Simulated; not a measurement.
# BeCo: does it carry moments?

Several magnetic starts are tried on BeCo.

Main program and level: unnamed code; PBE with U = 3.15 eV on Co d, ortho-atomic projectors; plane waves, U on orthogonalised atomic orbitals unless named otherwise, collinear spin, no spin–orbit coupling.

This is a report of a sequence of runs, with most program output left out.

In doubt: warnings of the run leave room for a lower electronic state (step 4), so energies may not be the lowest and differences between runs may mislead.

## (1) The starting structure

It takes space group Pm-3m (No. 221, cubic). Conventional cell: a = 2.606 Å, b = 2.606 Å, c = 2.606 Å, α = 90.00°, β = 90.00°, γ = 90.00°. Be has 8 Co at 2.26 Å nearest. Co has 8 Be at 2.26 Å nearest. Farther neighbours are not listed.

## (2) A first run with parallel moments

One run in the crystal's own cell, under PBE with U = 3.15 eV on Co d, ortho-atomic projectors, shows which elements keep a moment. Transition or f elements with 0.3 μB or more enter the spin model; moments induced on other atoms do not.

input.yaml

```yaml
crystal:
  lattice:
    - [2.606, 0.0, 0.0]
    - [0.0, 2.606, 0.0]
    - [0.0, 0.0, 2.606]
  atoms:
    - { symbol: Be, position: [0.0, 0.0, 0.0] }
    - { symbol: Co, position: [0.5, 0.5, 0.5], spin: 2.0 }
magnetization:
  spin_polarized: true
kpoints:
  mp_grid: { grid: [15, 15, 15] }
hamiltonian:
  xc: pbe
  hubbard:
    sites: [{ species: Co, l: d, u_eff: 3.15 }]
    projectors: ortho-atomic
scf:
  occupations: { method: fermi_dirac, width: 0.1 }
output:
  eigenvalues: true
```

Command:

```bash
dft run input.yaml --threads 4 --pin off --max-ram 8192MiB --backend cpu --events-out ev --progress --plain --runs-dir out
```

Elapsed: 77 s, on 4 threads of Arm Neoverse V1, shared host; peak memory 1.3 GiB.

Spin moment in the sphere by atom:

```csv
atom,spin moment in the sphere (μB)
Be1,-0.014
Co2,0.178
```

The run ends ferromagnetic; no element reaches 0.3 μB.

## (3) Parallel start

The parallel start is run again with a narrower occupation width, which is kinder to small moments.

input.yaml: that of step 2 with these lines changed.

```diff
@@ -18,3 +18,3 @@
 scf:
-  occupations: { method: fermi_dirac, width: 0.1 }
+  occupations: { method: fermi_dirac, width: 0.08 }
 output:
```

Wall time 66 s (4 threads); peak memory 1.3 GiB; 4.1 min of CPU time.

Spin moment in the sphere by atom:

```csv
atom,spin moment in the sphere (μB)
Be1,-0.013
Co2,0.170
```

The run ends ferromagnetic.

## (4) Compensated q=(0,0,1/2) +− start

Some crystals lose a parallel moment but keep an opposed one, so this pattern is tried.

input.yaml, the sections that differ from step 3:

```yaml
crystal:
  lattice:
    - [2.606, 0.0, 0.0]
    - [0.0, 2.606, 0.0]
    - [0.0, 0.0, 5.212]
  atoms:
    - { symbol: Be, position: [0.0, 0.0, 0.0] }
    - { symbol: Be, position: [0.0, 0.0, 0.5] }
    - { symbol: Co, position: [0.5, 0.5, 0.25], spin: 2.0 }
    - { symbol: Co, position: [0.5, 0.5, 0.75], spin: -2.0 }
kpoints:
  mp_grid: { grid: [15, 15, 8] }
output:
  eigenvalues: true
  write_density: true
  write_potential: true
  elf: true
  volumetric_format: npy
# magnetization, hamiltonian, scf: as in step 3
```

Elapsed: 7.5 min, on 4 threads; peak memory 2.5 GiB.

Spin moment in the sphere by atom:

```csv
atom,spin moment in the sphere (μB)
Be1,0.01
Be2,0.01
Co3,0.56
Co4,-1.27
```

The run ends ferrimagnetic.

## (5) Compensated q=(1/2,1/2,1/2) +− start

This run holds the same structure in another cell (a 2.606 → 5.212 Å, b 2.606 → 3.685 Å, c 5.212 → 3.685 Å, α 90.0 → 60.0°, β 90.0 → 45.0°, γ 90.0 → 45.0°).

input.yaml, the sections that differ from step 4:

```yaml
crystal:
  lattice:
    - [5.212, 0.0, 0.0]
    - [2.606, 2.606, 0.0]
    - [2.606, 0.0, 2.606]
  atoms:
    - { symbol: Be, position: [0.0, 0.0, 0.0] }
    - { symbol: Be, position: [0.5, 0.0, 0.0] }
    - { symbol: Co, position: [0.75, 0.5, 0.5], spin: 2.0 }
    - { symbol: Co, position: [0.25, 0.5, 0.5], spin: -2.0 }
kpoints:
  mp_grid: { grid: [15, 15, 15] }
output:
  eigenvalues: true
# magnetization, hamiltonian, scf: as in step 4
```

Elapsed: 1.8 min, on 4 threads; peak memory 2.6 GiB; 6.8 min of CPU time.

Spin moment in the sphere by atom:

```csv
atom,spin moment in the sphere (μB)
Be1,0.00
Be2,0.00
Co3,1.04
Co4,-1.05
```

The run ends antiferromagnetic.

## (6) Results

```
start “parallel +”                     : ferromagnetic, largest moment 0.17 μB, 39.2 meV an atom
start “compensated q=(0,0,1/2) +−”     : ferrimagnetic, largest moment 1.26 μB, 0.0 meV an atom
start “compensated q=(1/2,1/2,1/2) +−” : antiferromagnetic, largest moment 1.05 μB, 5.6 meV an atom
```

What this shows: BeCo kept no moment of 0.3 μB in the first parallel run. Of the further starts the lowest ends ferrimagnetic, with moments up to 1.26 μB. Energies are taken at zero occupation width, and those of different cells carry their own mesh errors.

[Logs and program files are shortened in this print: banners, set-up blocks, solver, clock and traceback lines can be left out without a mark of their own.]

[Logs are printed without paths, hosts, clocks, repeated set-up lines and the standing remarks that a program may print on its own settings, such as how far it seeks lower states.]

[Hosts, paths, dates, database ids (printed as entryN), source tags and the programs' standing remarks are cut or masked in the printed files.]

[Where a cell is said to come from a database of computed structures, the database is the Materials Project.]
